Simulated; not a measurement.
# GdP: which magnetic order is lowest

A self-consistent run ends on one state, which hangs on the start. Several orders of GdP are therefore started and their energies compared.

Method: PBEsol with U = 6 eV on Gd f; plane-wave spin-polarised DFT, collinear, default PAW files, self-consistent single point.

Most raw output is cut from this account.

In doubt: couplings from runs with rigid moments are approximate, which bears on exchange couplings and what follows from them.

### 1. The starting structure

The structure is cubic, space group Fm-3m (No. 225). The conventional cell has a = 5.740 Å, b = 5.740 Å, c = 5.740 Å, α = 90.00°, β = 90.00°, γ = 90.00°. Gd has 6 P at 2.87 Å nearest. P has 6 Gd at 2.87 Å nearest. Farther neighbours are not listed.

### 2. Start 1: ferro +

The first start has every moment pointing the same way.

input.yaml

```yaml
crystal:
  lattice:
    - [0.0, 2.8699375197, 2.8699375197]
    - [2.8699375197, 0.0, 2.8699375197]
    - [2.8699375197, 2.8699375197, 0.0]
  atoms:
    - { symbol: Gd, position: [0.0, 0.0, 0.0], spin: 7.0 }
    - { symbol: P, position: [0.5, 0.5, 0.5] }
magnetization:
  spin_polarized: true
kpoints:
  mp_grid: { grid: [14, 14, 14] }
hamiltonian:
  xc: pbesol
  hubbard: { sites: [{ species: Gd, l: f, u_eff: 6.0 }] }
scf:
  occupations: { method: fermi_dirac, width: 0.1 }
checkpoint:
  write: ground.run
  compress: false
  write_wavefunctions: false
  write_every: 100000
```

Command:

```bash
dft run input.yaml --threads 4 --pin off --max-ram 8192MiB --backend cpu --events-out ev --progress --plain --runs-dir out
```

It took 4.5 s on 4 threads of Arm Neoverse V1, shared host; peak memory 0.53 GiB.

Site moment by atom:

```csv
atom,site moment (μB)
Gd1,7.01
P2,-0.10
```

The run ends ferromagnetic, with moments up to 7.01 μB.

### 3. Start 2: antiferro q=(0,1/2,1/2) +−

Wavevectors q are in fractions of the reciprocal vectors of the first cell as typed.

Now an order with opposed moments, at the same cutoff and smearing.

This order needs a doubled cell of 4 atoms.

input.yaml, the sections that differ from step 2:

```yaml
crystal:
  lattice:
    - [0.0, 2.8699375197, 2.8699375197]
    - [5.7398750394, 0.0, 5.7398750394]
    - [5.7398750394, 2.8699375197, 2.8699375197]
  atoms:
    - { symbol: Gd, position: [0.0, 0.0, 0.0], spin: 7.0 }
    - { symbol: Gd, position: [0.0, 0.5, 0.0], spin: -7.0 }
    - { symbol: P, position: [0.5, 0.0, 0.5] }
    - { symbol: P, position: [0.5, 0.5, 0.5] }
kpoints:
  mp_grid: { grid: [14, 7, 14] }
# magnetization, hamiltonian, scf, checkpoint: as in step 2
```

Run time: 15 s. Hardware: 4 threads; peak memory 1.1 GiB; 57 s of CPU time.

Site moment by atom:

| atom | site moment (μB) |
| --- | --- |
| Gd1 | 7.02 |
| Gd2 | -7.02 |
| P3 | 0.04 |
| P4 | -0.04 |

The run ends antiferromagnetic, with moments up to 7.02 μB.

### 4. Run 3 (antiferro q=(0,0,1/2) +−)

The density is converged from the given moments; the state reached depends on that start.

This order needs a doubled cell of 4 atoms.

This run holds the same structure in another cell (b 8.117 → 4.059 Å, c 7.030 → 8.117 Å, α 30.0 → 60.0°, β 54.7 → 60.0°).

input.yaml, the sections that differ from step 3:

```yaml
crystal:
  lattice:
    - [0.0, 2.8699375197, 2.8699375197]
    - [2.8699375197, 0.0, 2.8699375197]
    - [5.7398750394, 5.7398750394, 0.0]
  atoms:
    - { symbol: Gd, position: [0.0, 0.0, 0.0], spin: 7.0 }
    - { symbol: Gd, position: [0.0, 0.0, 0.5], spin: -7.0 }
    - { symbol: P, position: [0.5, 0.5, 0.25] }
    - { symbol: P, position: [0.5, 0.5, 0.75] }
kpoints:
  mp_grid: { grid: [14, 14, 7] }
# magnetization, hamiltonian, scf, checkpoint: as in step 3
```

It took 14 s on 4 threads; peak memory 1.1 GiB.

Site moment by atom:

```csv
atom,site moment (μB)
Gd1,7.03
Gd2,-7.03
P3,0.00
P4,0.00
```

The run ends antiferromagnetic, with moments up to 7.03 μB, 1.74 meV an atom below the first run in free energy.

### 5. Ranking

Lowest of the starts tried; no proof of the ground state. Ranking, by row:

| typed order | final state | order kept | energy over the lowest (meV an atom) | energy (meV a magnetic atom) | largest moment (μB) | net moment (μB a cell) | atoms |
| --- | --- | --- | --- | --- | --- | --- | --- |
| antiferro q=(0,0,1/2) +- | antiferromagnetic | yes | 0 | 0 | 7.026 | 0 | 4 |
| antiferro q=(0,1/2,1/2) +- | antiferromagnetic | yes | 1.704 | 3.407 | 7.015 | 0 | 4 |
| ferro + | ferromagnetic | yes | 1.741 | 3.483 | 7.009 | 7.004 | 2 |

### 6. Against a Heisenberg model

Couplings from a run on the lowest state (rigid moments), the nearest shells, then any above a tenth of the largest J:

```csv
pair,distance (Å),mean J (meV),range within the shell (meV)
Gd–Gd,4.06,0.00284,0.031
Gd–Gd,5.74,-0.350,0
Gd–Gd,7.03,-0.0217,0
Gd–Gd,8.12,0.0160,0
Gd–Gd,9.08,-0.0131,0
Gd–Gd,9.94,0.00169,0
```

With E = −Σ J e·e over ordered pairs, summed pair by pair out to 10.74 Å, the orders cost (meV a magnetic atom):

```csv
typed order,self-consistent,from the couplings
"antiferro q=(0,0,1/2) +-",0.0,0.0
"antiferro q=(0,1/2,1/2) +-",3.4,4.0
ferro +,3.5,5.3
```

### 7. What came out

```yaml
lowest_state_found: antiferromagnetic (typed antiferro q=(0,0,1/2) +−)
largest_site_moment_in_that_state: 7.03 μB
net_moment_a_cell_in_that_state: 0 μB
next_state: antiferromagnetic, 3.41 meV a magnetic atom higher
```

Of the runs that finished, the antiferromagnetic state from the start «antiferro q=(0,0,1/2) +−» lies lowest, with moments up to 7.03 μB, 3.4 meV a magnetic atom below the next, another antiferromagnetic state. The moments on Gd change by no more than 1 % between the orders, so they keep their size. The couplings rank the orders as the self-consistent runs do; the largest miss is 1.84 meV, on an order at 3.48 meV.

To bear in mind: Only free energies at a smearing of 0.1 eV are compared; with states at the Fermi level the differences shift at zero width. Only 3 distinct end states were reached, which is no proof of the ground state: further patterns and wavevectors are not in the ranking. The cell is a computed entry of a database, at its computed volume; whether it is the phase that this substance takes at low temperature was not checked, so the results belong to this structure alone. The 4f shell is half filled, so it carries no orbital moment to first order.

[Logs and program files are shortened in this print: banners, set-up blocks, solver, clock and traceback lines can be left out without a mark of their own.]

[Logs are printed without paths, hosts, clocks, repeated set-up lines and the standing remarks that a program may print on its own settings, such as how far it seeks lower states.]

[Hosts, paths, dates, database ids (printed as entryN), source tags and the programs' standing remarks are cut or masked in the printed files.]

[Where a cell is said to come from a database of computed structures, the database is the Materials Project.]
